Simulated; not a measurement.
**Sharvin conductance of Al (Fm-3m)**

Is Al (Fm-3m) a good ballistic conductor?

Main program and level: unnamed code; plane-wave DFT, PBE, JTH PAW files; ballistic transport by layer matching (Landauer), zero bias.

Report form: the programs' logs are mostly left out.

## 1. Starting point

Symmetry: Fm-3m, No. 225, cubic system. The conventional cell has a = 4.050 Å, b = 4.050 Å, c = 4.050 Å, α = 90.00°, β = 90.00°, γ = 90.00°. Nearest to Al lie 12 Al at 2.86 Å.

## 2. Ground state

A single point of the primitive cell comes first: the pressure and the density of states show where the cell and the Fermi level stand, and the states by energy give velocity sums over the whole Fermi surface.

Contents of input.yaml:

```yaml
crystal:
  lattice:
    - [0.0, 2.024805, 2.024805]
    - [2.024805, 0.0, 2.024805]
    - [2.024805, 2.024805, 0.0]
  atoms:
    - { symbol: Al, position: [0.0, 0.0, 0.0] }
hamiltonian:
  xc: pbe
  pseudopotentials: { kind: paw, source: jth }
scf:
  occupations: { method: fermi_dirac, width: 0.1 }
kpoints:
  mp_grid: { grid: [17, 17, 17] }
output:
  states_by_energy: { minimum_broadening: 0.025 }
  dos: { projected: false, e_range: [-8, 6], de: 0.05 }
  forces: true
  stress: true
  write_potential: true
  write_density: true
  volumetric_format: npy
  elf: true
```

Launch:

```console
$ dft run input.yaml --threads 2 --pin off --max-ram 4096MiB --backend cpu --events-out ev --progress --plain --runs-dir out
```

Run time: 28 s. Hardware: 2 threads of Arm Neoverse V2, shared host; peak memory 0.61 GiB.

Numbers from this step:

* free energy: -537.4561 eV
* energy at zero smearing: -537.4498 eV
* Fermi energy: 7.864 eV
* pressure: -0.6031 GPa

The density of states has structure finer than the step of the table below, so its rows give means over 0.5 eV, whole bins alone (the curve runs from -8 to 6 eV). Peaks (eV: height): -4.80: 0.348, -3.55: 0.399, -3.00: 0.411, -1.55: 0.380, -0.55: 0.459, 5.60: 0.623.

Cut short of the highest computed levels, where the bands run out. The density of states by energy, zero at the Fermi level; means over each step:

| energy (eV) | density of states (states/eV a cell) |
| --- | --- |
| -7.5 | 0.225 |
| -7.0 | 0.242 |
| -6.5 | 0.257 |
| -6.0 | 0.273 |
| -5.5 | 0.289 |
| -5.0 | 0.323 |
| -4.5 | 0.323 |
| -4.0 | 0.305 |
| -3.5 | 0.353 |
| -3.0 | 0.387 |
| -2.5 | 0.377 |
| -2.0 | 0.341 |
| -1.5 | 0.341 |
| -1.0 | 0.409 |
| -0.5 | 0.406 |
| 0.0 | 0.365 |
| 0.5 | 0.429 |
| 1.0 | 0.439 |
| 1.5 | 0.422 |
| 2.0 | 0.444 |
| 2.5 | 0.462 |
| 3.0 | 0.472 |
| 3.5 | 0.478 |
| 4.0 | 0.497 |
| 4.5 | 0.508 |
| 5.0 | 0.549 |
| 5.5 | 0.593 |

Electrostatic potential energy in the ac plane of the conventional cell at fractional y = 0.000, with atoms of Al within 0.2 Å of it. With pseudopotentials it is smooth inside the atoms' cores, unlike the true potential.

Ten even steps from '_' (-135 eV) to '@' (10 eV), each cell a mean:
```
__--##@@@@@@@@@@@@@@@@%%**..
++##%%@@@@@@@@@@@@@@@@@@%%**
%%@@@@@@@@@@@@@@@@@@@@@@@@%%
@@@@@@@@@@@@@@@@@@@@@@@@@@@@
@@@@@@@@@@%%####%%@@@@@@@@@@
@@@@@@@@@@##--::==%%@@@@@@@@
@@@@@@@@%%++____::##@@@@@@@@
@@@@@@@@%%**..__--##@@@@@@@@
@@@@@@@@@@%%**++##%%@@@@@@@@
@@@@@@@@@@@@%%%%@@@@@@@@@@@@
@@@@@@@@@@@@@@@@@@@@@@@@@@@@
##%%@@@@@@@@@@@@@@@@@@@@%%##
::==%%@@@@@@@@@@@@@@@@@@##--
__::##@@@@@@@@@@@@@@@@%%++__
```
Columns run along a (4.0 Å; values clipped at the 3rd and 97th percentile), rows up along c (4.0 Å), edges of the conventional cell, whose origin can differ from the input's. Atoms in or near the plane, at fractional coordinates: Al at (0.00, 0.00), Al at (0.50, 0.50).

Valence density in the ac plane of the conventional cell at fractional y = 0.000, with atoms of Al within 0.2 Å of it. It is the smooth field of the valence electrons, not physical close to the nuclei.

Values in e/Å³, 14 rows by 14 columns, each cell a mean:
```
 0.02  0.08  0.16  0.20  0.17  0.14  0.12  0.12  0.13  0.15  0.19  0.19  0.14  0.05
 0.12  0.15  0.20  0.20  0.18  0.16  0.14  0.14  0.15  0.16  0.19  0.21  0.18  0.14
 0.18  0.20  0.21  0.20  0.19  0.18  0.17  0.17  0.17  0.18  0.20  0.21  0.21  0.19
 0.18  0.19  0.19  0.20  0.20  0.20  0.20  0.19  0.20  0.20  0.20  0.20  0.19  0.19
 0.15  0.16  0.17  0.19  0.21  0.20  0.16  0.15  0.18  0.20  0.20  0.18  0.16  0.15
 0.13  0.13  0.16  0.19  0.20  0.15  0.08  0.06  0.11  0.18  0.20  0.17  0.15  0.13
 0.11  0.13  0.15  0.18  0.18  0.12  0.02 -0.02  0.06  0.15  0.19  0.17  0.14  0.12
 0.12  0.13  0.15  0.19  0.19  0.14  0.05  0.02  0.08  0.16  0.20  0.17  0.14  0.12
 0.14  0.15  0.16  0.19  0.21  0.18  0.14  0.12  0.15  0.20  0.20  0.18  0.16  0.14
 0.17  0.17  0.18  0.20  0.21  0.21  0.19  0.18  0.20  0.21  0.20  0.19  0.18  0.17
 0.19  0.20  0.20  0.20  0.20  0.19  0.19  0.18  0.19  0.19  0.20  0.20  0.20  0.20
 0.15  0.18  0.20  0.20  0.18  0.16  0.15  0.15  0.16  0.17  0.19  0.21  0.20  0.16
 0.06  0.11  0.18  0.20  0.17  0.15  0.13  0.13  0.13  0.16  0.19  0.20  0.15  0.08
-0.02  0.06  0.15  0.19  0.17  0.14  0.12  0.11  0.13  0.15  0.18  0.18  0.12  0.02
```
Columns run along a (4.0 Å), rows up along c (4.0 Å), edges of the conventional cell, whose origin can differ from the input's. Atoms in or near the plane, at fractional coordinates: Al at (0.00, 0.00), Al at (0.50, 0.50).

ELF in the ac plane of the conventional cell at fractional y = 0.000, with atoms of Al within 0.2 Å of it. It is the smooth field of the valence electrons, not physical close to the nuclei.

Values, 14 rows by 14 columns, each cell a mean:
```
0.05 0.14 0.36 0.51 0.46 0.35 0.26 0.24 0.29 0.40 0.50 0.46 0.26 0.08
0.20 0.33 0.51 0.58 0.51 0.42 0.35 0.33 0.37 0.46 0.55 0.56 0.44 0.26
0.43 0.51 0.60 0.61 0.57 0.51 0.46 0.45 0.48 0.54 0.59 0.61 0.56 0.46
0.49 0.52 0.57 0.60 0.61 0.58 0.51 0.48 0.54 0.59 0.61 0.59 0.55 0.50
0.38 0.42 0.49 0.57 0.60 0.51 0.36 0.30 0.41 0.55 0.59 0.54 0.46 0.40
0.27 0.32 0.42 0.52 0.51 0.33 0.14 0.09 0.21 0.41 0.54 0.48 0.37 0.29
0.22 0.27 0.38 0.49 0.43 0.20 0.05 0.02 0.09 0.30 0.48 0.45 0.33 0.24
0.24 0.29 0.40 0.50 0.46 0.26 0.08 0.05 0.14 0.36 0.51 0.46 0.35 0.26
0.33 0.37 0.46 0.55 0.56 0.44 0.26 0.20 0.33 0.51 0.58 0.51 0.42 0.35
0.45 0.48 0.54 0.59 0.61 0.56 0.46 0.43 0.51 0.60 0.61 0.57 0.51 0.46
0.48 0.54 0.59 0.61 0.59 0.55 0.50 0.49 0.52 0.57 0.60 0.61 0.58 0.51
0.30 0.41 0.55 0.59 0.54 0.46 0.40 0.38 0.42 0.49 0.57 0.60 0.51 0.36
0.09 0.21 0.41 0.54 0.48 0.37 0.29 0.27 0.32 0.42 0.52 0.51 0.33 0.14
0.02 0.09 0.30 0.48 0.45 0.33 0.24 0.22 0.27 0.38 0.49 0.43 0.20 0.05
```
Columns run along a (4.0 Å), rows up along c (4.0 Å), edges of the conventional cell, whose origin can differ from the input's. Atoms in or near the plane, at fractional coordinates: Al at (0.00, 0.00), Al at (0.50, 0.50).

The pressure of -0.60 GPa shows that this functional would shrink the cell, by an amount that the stiffness sets; the lattice is kept as given.

## 3. Current along the normal of (100)

The cell is set up so that its first two vectors span the (100) plane. A perfect crystal passes every channel, so the count of right-moving states at the Fermi level is the result. The mesh across the current, 28×28, is finer than the density's, because channels open and close sharply across the zone. Energies from -0.27 to 0.27 eV in steps of 0.036 eV cover the slope of the Fermi function at 300 K, so the program can form a conductance.

System of this step: Al. Symmetry: Fm-3m, No. 225, cubic system. Conventional cell: a = 4.050 Å, b = 4.050 Å, c = 4.050 Å, α = 90.00°, β = 90.00°, γ = 90.00°. Nearest to Al lie 12 Al at 2.86 Å. built on the (1 0 0) plane.

input.yaml, the sections that differ from step 2:

```yaml
crystal:
  lattice:
    - [2.8635066922, 0.0, 0.0]
    - [0.0, 2.8635066922, 0.0]
    - [0.0, 0.0, 4.04961]
  atoms:
    - { symbol: Al, position: [0.0, 0.0, 0.0] }
    - { symbol: Al, position: [0.5, 0.5, 0.5] }
kpoints:
  mp_grid: { grid: [14, 14, 10] }
output:
  transmission:
    leads: [[0, 0]]
    kmesh: [28, 28]
    e_range: [-0.27, 0.27]
    de: 0.036
# hamiltonian, scf: as in step 2
```

It took 1.9 min on 2 threads; peak memory 0.33 GiB; 2.1 min of CPU time.

This step gave:

```yaml
free_energy: -1074.9035 eV
energy_at_zero_smearing: -1074.8895 eV
fermi_energy: 7.882 eV
cell_area: 8.200 Å²
ballistic_conductance_of_the_lead: 1.53e15 S/m²
estimated_errors_of_the_lead_s_conductance: 0, 4.9, 0.1 % (band edges, k-mesh, distance from neutral)
lead_conductance_per_cell: 1.624 G₀
```

Per spin. The open channels, zone mean, lead by energy, zero at the Fermi level:

| energy (eV) | open channels, zone mean, lead |
| --- | --- |
| -0.270 | 1.54 |
| -0.234 | 1.58 |
| -0.198 | 1.57 |
| -0.162 | 1.56 |
| -0.126 | 1.58 |
| -0.090 | 1.63 |
| -0.054 | 1.62 |
| -0.018 | 1.62 |
| 0.018 | 1.61 |
| 0.054 | 1.62 |
| 0.090 | 1.71 |
| 0.126 | 1.70 |
| 0.162 | 1.70 |
| 0.198 | 1.72 |
| 0.234 | 1.70 |
| 0.270 | 1.70 |

Open channels over k1 and k2. At -0.0180 eV from the Fermi level (the log's summary may quote the solved energy on the other side of it).

Values, 12 rows by 16 columns, each cell a mean:
```
2.84 3.08 1.86 1.94 2.00 1.96 1.86 1.86 1.86 1.86 1.88 2.00 2.00 1.84 2.20 3.51
2.20 2.00 2.76 2.02 1.53 1.20 1.00 1.00 1.00 1.00 1.04 1.29 1.71 2.49 2.51 1.78
2.00 1.96 1.94 1.37 1.00 1.12 1.49 1.86 1.86 1.73 1.37 1.00 1.18 1.55 1.96 2.00
2.00 1.96 1.24 1.00 1.33 1.20 1.43 1.43 1.43 1.43 1.37 1.33 1.08 1.00 1.63 2.00
2.00 1.71 1.00 1.16 2.00 1.14 1.00 1.00 1.00 1.00 1.00 1.57 1.69 1.04 1.14 2.00
2.00 1.71 1.00 1.57 2.00 1.14 1.00 1.00 1.00 1.00 1.00 1.57 2.00 1.14 1.14 2.00
2.00 1.71 1.00 1.49 2.00 1.14 1.00 1.00 1.00 1.00 1.00 1.57 1.94 1.12 1.14 2.00
2.00 1.80 1.08 1.00 1.71 1.10 1.00 1.00 1.00 1.00 1.00 1.41 1.41 1.00 1.31 2.00
2.00 2.00 1.53 1.00 1.18 1.31 1.86 1.86 1.86 1.86 1.73 1.24 1.00 1.12 1.84 2.00
2.00 1.84 2.27 1.82 1.08 1.00 1.06 1.43 1.43 1.31 1.00 1.00 1.33 2.18 1.98 1.94
2.88 2.55 2.51 1.94 1.88 1.59 1.29 1.29 1.29 1.29 1.35 1.71 2.00 2.04 2.76 2.27
2.29 3.27 2.08 2.00 2.00 2.00 2.00 2.00 2.00 2.00 2.00 2.00 2.00 1.96 2.55 2.96
```
Columns: k1 (b1) from -0.5 to 0.464; rows upwards: k2 (b2) from -0.5 to 0.464.

K parallel (0, 0); listed up to 1.5 Å⁻¹. Im kz of the slowest decaying states against energy, zero at the Fermi level:

| energy (eV) | decay 1 (Å⁻¹) | decay 2 (Å⁻¹) | decay 3 (Å⁻¹) |
| --- | --- | --- | --- |
| -0.270 | 1.22 | 1.36 | - |
| -0.234 | 1.21 | 1.36 | - |
| -0.198 | 1.21 | 1.35 | - |
| -0.162 | 1.20 | 1.35 | - |
| -0.126 | 1.20 | 1.34 | - |
| -0.090 | 1.20 | 1.34 | - |
| -0.054 | 1.19 | 1.33 | 1.50 |
| -0.018 | 1.19 | 1.33 | 1.50 |
| 0.018 | 1.18 | 1.33 | 1.49 |
| 0.054 | 1.18 | 1.32 | 1.49 |
| 0.090 | 1.18 | 1.32 | 1.49 |
| 0.126 | 1.17 | 1.31 | 1.49 |
| 0.162 | 1.17 | 1.31 | 1.48 |
| 0.198 | 1.16 | 1.30 | 1.48 |
| 0.234 | 1.16 | 1.30 | 1.48 |
| 0.270 | 1.16 | 1.29 | 1.47 |

The program's largest error estimate for it is 4.9 %, from the k-mesh.

By hand: G/A = G0 N/A = 7.748×10⁻⁵ S × 1.624 / 8.200×10⁻²⁰ m² = 1.53×10¹⁵ S/m², with N the thermal mean of the channels per spin.

## 4. Current along the normal of (110)

The cell is set up so that its first two vectors span the (110) plane. A perfect crystal passes every channel, so the count of right-moving states at the Fermi level is the result.

This run holds the same structure in another cell (b 2.864 → 4.050 Å, c 4.050 → 2.864 Å).

input.yaml, the sections that differ from step 3:

```yaml
crystal:
  lattice:
    - [2.8635066922, 0.0, 0.0]
    - [0.0, 4.04961, 0.0]
    - [0.0, 0.0, 2.8635066922]
  atoms:
    - { symbol: Al, position: [0.0, 0.0, 0.0] }
    - { symbol: Al, position: [0.5, 0.5, 0.5] }
kpoints:
  mp_grid: { grid: [14, 10, 14] }
output:
  transmission:
    leads: [[0, 0]]
    kmesh: [28, 20]
    e_range: [-0.27, 0.27]
    de: 0.036
# hamiltonian, scf: as in step 3
```

It took 2.8 min on 2 threads; peak memory 0.33 GiB.

Numbers from this step:

```
cell area                                  : 11.60 Å²
ballistic conductance of the lead          : 1.47e15 S/m²
estimated errors of the lead's conductance : 0, 5.6, 0.1 % (band edges, k-mesh, distance from neutral)
lead conductance per cell                  : 2.202 G₀
```

Per spin. The open channels, zone mean, lead by energy, zero at the Fermi level:

| energy (eV) | open channels, zone mean, lead |
| --- | --- |
| -0.270 | 2.07 |
| -0.234 | 2.09 |
| -0.198 | 2.11 |
| -0.162 | 2.09 |
| -0.126 | 2.12 |
| -0.090 | 2.16 |
| -0.054 | 2.17 |
| -0.018 | 2.19 |
| 0.018 | 2.21 |
| 0.054 | 2.23 |
| 0.090 | 2.23 |
| 0.126 | 2.24 |
| 0.162 | 2.23 |
| 0.198 | 2.28 |
| 0.234 | 2.29 |
| 0.270 | 2.27 |

Open channels over k1 and k2. At -0.0180 eV from the Fermi level (the log's summary may quote the solved energy on the other side of it).

Ten even steps from '_' (0.00) to '@' (4.00):
```
______++++++##++++++++++++++++++++++++++++++##++++++____
__@@++++++::##++++++++++++++++++++++++++++++##::++++++@@
__@@@@@@++::::##++++++++++++++++++++++++++##::::++@@@@@@
@@++@@@@##::::##++++++++++++++++++++++++++##::::##@@@@++
@@++@@####::::::++++++++++++++++++++++++++::::::####@@++
@@@@::######::::##++++++++++++++++++++++##::::######::@@
@@####::####::::##++++++++++++++++++++++##::::####::####
++######::##::::##++++##############++++##::::##::######
++++######::::++++##::::##########::::##++++::::######++
++++++######@@++@@######################@@++@@######++++
++++######::::++++##::::##########::::##++++::::######++
++######::##::::##++++##############++++##::::##::######
@@####::####::::##++++++++++++++++++++++##::::####::####
@@@@::######::::##++++++++++++++++++++++##::::######::@@
@@++@@####::::::++++++++++++++++++++++++++::::::####@@++
@@++@@@@##::::##++++++++++++++++++++++++++##::::##@@@@++
__@@@@@@++::::##++++++++++++++++++++++++++##::::++@@@@@@
__@@++++++::##++++++++++++++++++++++++++++++##::++++++@@
______++++++##++++++++++++++++++++++++++++++##++++++____
__________@@@@++++++++++++++++++++++++++++++@@@@________
```
Columns: k1 (b1) from -0.5 to 0.464; rows upwards: k2 (b2) from -0.5 to 0.45.

K parallel (0, 0); listed up to 1.5 Å⁻¹. Table of Im kz of the slowest decaying states by energy, zero at the Fermi level:

| energy (eV) | decay 1 (Å⁻¹) | decay 2 (Å⁻¹) |
| --- | --- | --- |
| -0.270 | 1.35 | 1.38 |
| -0.234 | 1.35 | 1.37 |
| -0.198 | 1.35 | 1.37 |
| -0.162 | 1.34 | 1.37 |
| -0.126 | 1.34 | 1.36 |
| -0.090 | 1.33 | 1.36 |
| -0.054 | 1.33 | 1.36 |
| -0.018 | 1.32 | 1.35 |
| 0.018 | 1.32 | 1.35 |
| 0.054 | 1.32 | 1.35 |
| 0.090 | 1.31 | 1.34 |
| 0.126 | 1.31 | 1.34 |
| 0.162 | 1.30 | 1.34 |
| 0.198 | 1.30 | 1.33 |
| 0.234 | 1.29 | 1.33 |
| 0.270 | 1.29 | 1.33 |

The ballistic conductance of the lead is 1.5e15 S/m², 4.2 % under the 1.5e15 S/m² of the last finished run, within the error estimates, leads' steps apart, of 4.9 and 5.6 %.

## 5. Current along the normal of (111)

The cell is set up so that its first two vectors span the (111) plane. A perfect crystal passes every channel, so the count of right-moving states at the Fermi level is the result.

System of this step: Al. It takes space group Fm-3m (No. 225, cubic). The conventional cell has a = 4.050 Å, b = 4.050 Å, c = 4.050 Å, α = 90.00°, β = 90.00°, γ = 90.00°. Nearest to Al lie 12 Al at 2.86 Å. built on the (1 1 1) plane.

input.yaml, the sections that differ from step 4:

```yaml
crystal:
  lattice:
    - [2.8635066922, 0.0, 0.0]
    - [-1.4317533461, 2.4798695393, 0.0]
    - [0.0, 0.0, 7.0141302708]
  atoms:
    - { symbol: Al, position: [0.0, 0.0, 0.0] }
    - { symbol: Al, position: [0.3333333333, 0.6666666667, 0.3333333333] }
    - { symbol: Al, position: [0.6666666667, 0.3333333333, 0.6666666667] }
kpoints:
  mp_grid: { grid: [16, 16, 6] }
output:
  transmission:
    leads: [[0, 0]]
    kmesh: [34, 34]
    e_range: [-0.27, 0.27]
    de: 0.036
# hamiltonian, scf: as in step 4
```

It took 1.8 min on 2 threads; peak memory 0.36 GiB; 2.1 min of CPU time.

This step gave:

- free energy: -1612.3694 eV
- energy at zero smearing: -1612.3510 eV
- Fermi energy: 7.889 eV
- cell area: 7.101 Å²
- ballistic conductance of the lead: 1.48e15 S/m²
- estimated errors of the lead's conductance: 0, 3.1, 0.2 % (band edges, k-mesh, distance from neutral)
- lead conductance per cell: 1.353 G₀

Per spin. Table of open channels, zone mean, lead by energy, zero at the Fermi level:

| energy (eV) | open channels, zone mean, lead |
| --- | --- |
| -0.270 | 1.27 |
| -0.234 | 1.29 |
| -0.198 | 1.31 |
| -0.162 | 1.30 |
| -0.126 | 1.30 |
| -0.090 | 1.29 |
| -0.054 | 1.32 |
| -0.018 | 1.34 |
| 0.018 | 1.37 |
| 0.054 | 1.37 |
| 0.090 | 1.38 |
| 0.126 | 1.42 |
| 0.162 | 1.40 |
| 0.198 | 1.41 |
| 0.234 | 1.41 |
| 0.270 | 1.45 |

Open channels over k1 and k2. At -0.0180 eV from the Fermi level (the log's summary may quote the solved energy on the other side of it).

Ten even steps from '0' (0.00) to '9' (3.00), each cell a mean:
```
6653466633356644556666666635666666
6435666433334466554466669630468666
5466665333333335566646568431033866
3666643333333333344666546630010366
5553333333333333333333555531131135
3333333333333333333333333336664666
4533333333333333333333333336468866
4663333333333333333333333335646666
6465333333333333333333333333664666
6456633333333333333333333333566366
6636653333333333333333333333366546
6663664333333333333333333333336645
6665466333333333333333333333334663
5666656433333333333333333333333366
3667754633333333333333333333333346
5668666633333333333333333333333333
3433233333333333333333333333333333
4651010036646555333333333333335566
4667220235764656664433333333466665
6668751035966654466653333333666643
6666666436666666644556643336665346
6666644634644666666556445336445566
```
Columns: k1 (b1) from -0.5 to 0.471; rows upwards: k2 (b2) from -0.5 to 0.471.

The ballistic conductance of the lead is 1.5e15 S/m², 0.39 % over the 1.5e15 S/m² of the last finished run, within the error estimates, leads' steps apart, of 5.6 and 3.1 %.

(Continued in part 2 of 2.)

[Logs are printed without paths, hosts, clocks, repeated set-up lines and the standing remarks that a program may print on its own settings, such as how far it seeks lower states.]

[Hosts, paths, dates, database ids (printed as entryN), source tags and the programs' standing remarks are cut or masked in the printed files.]
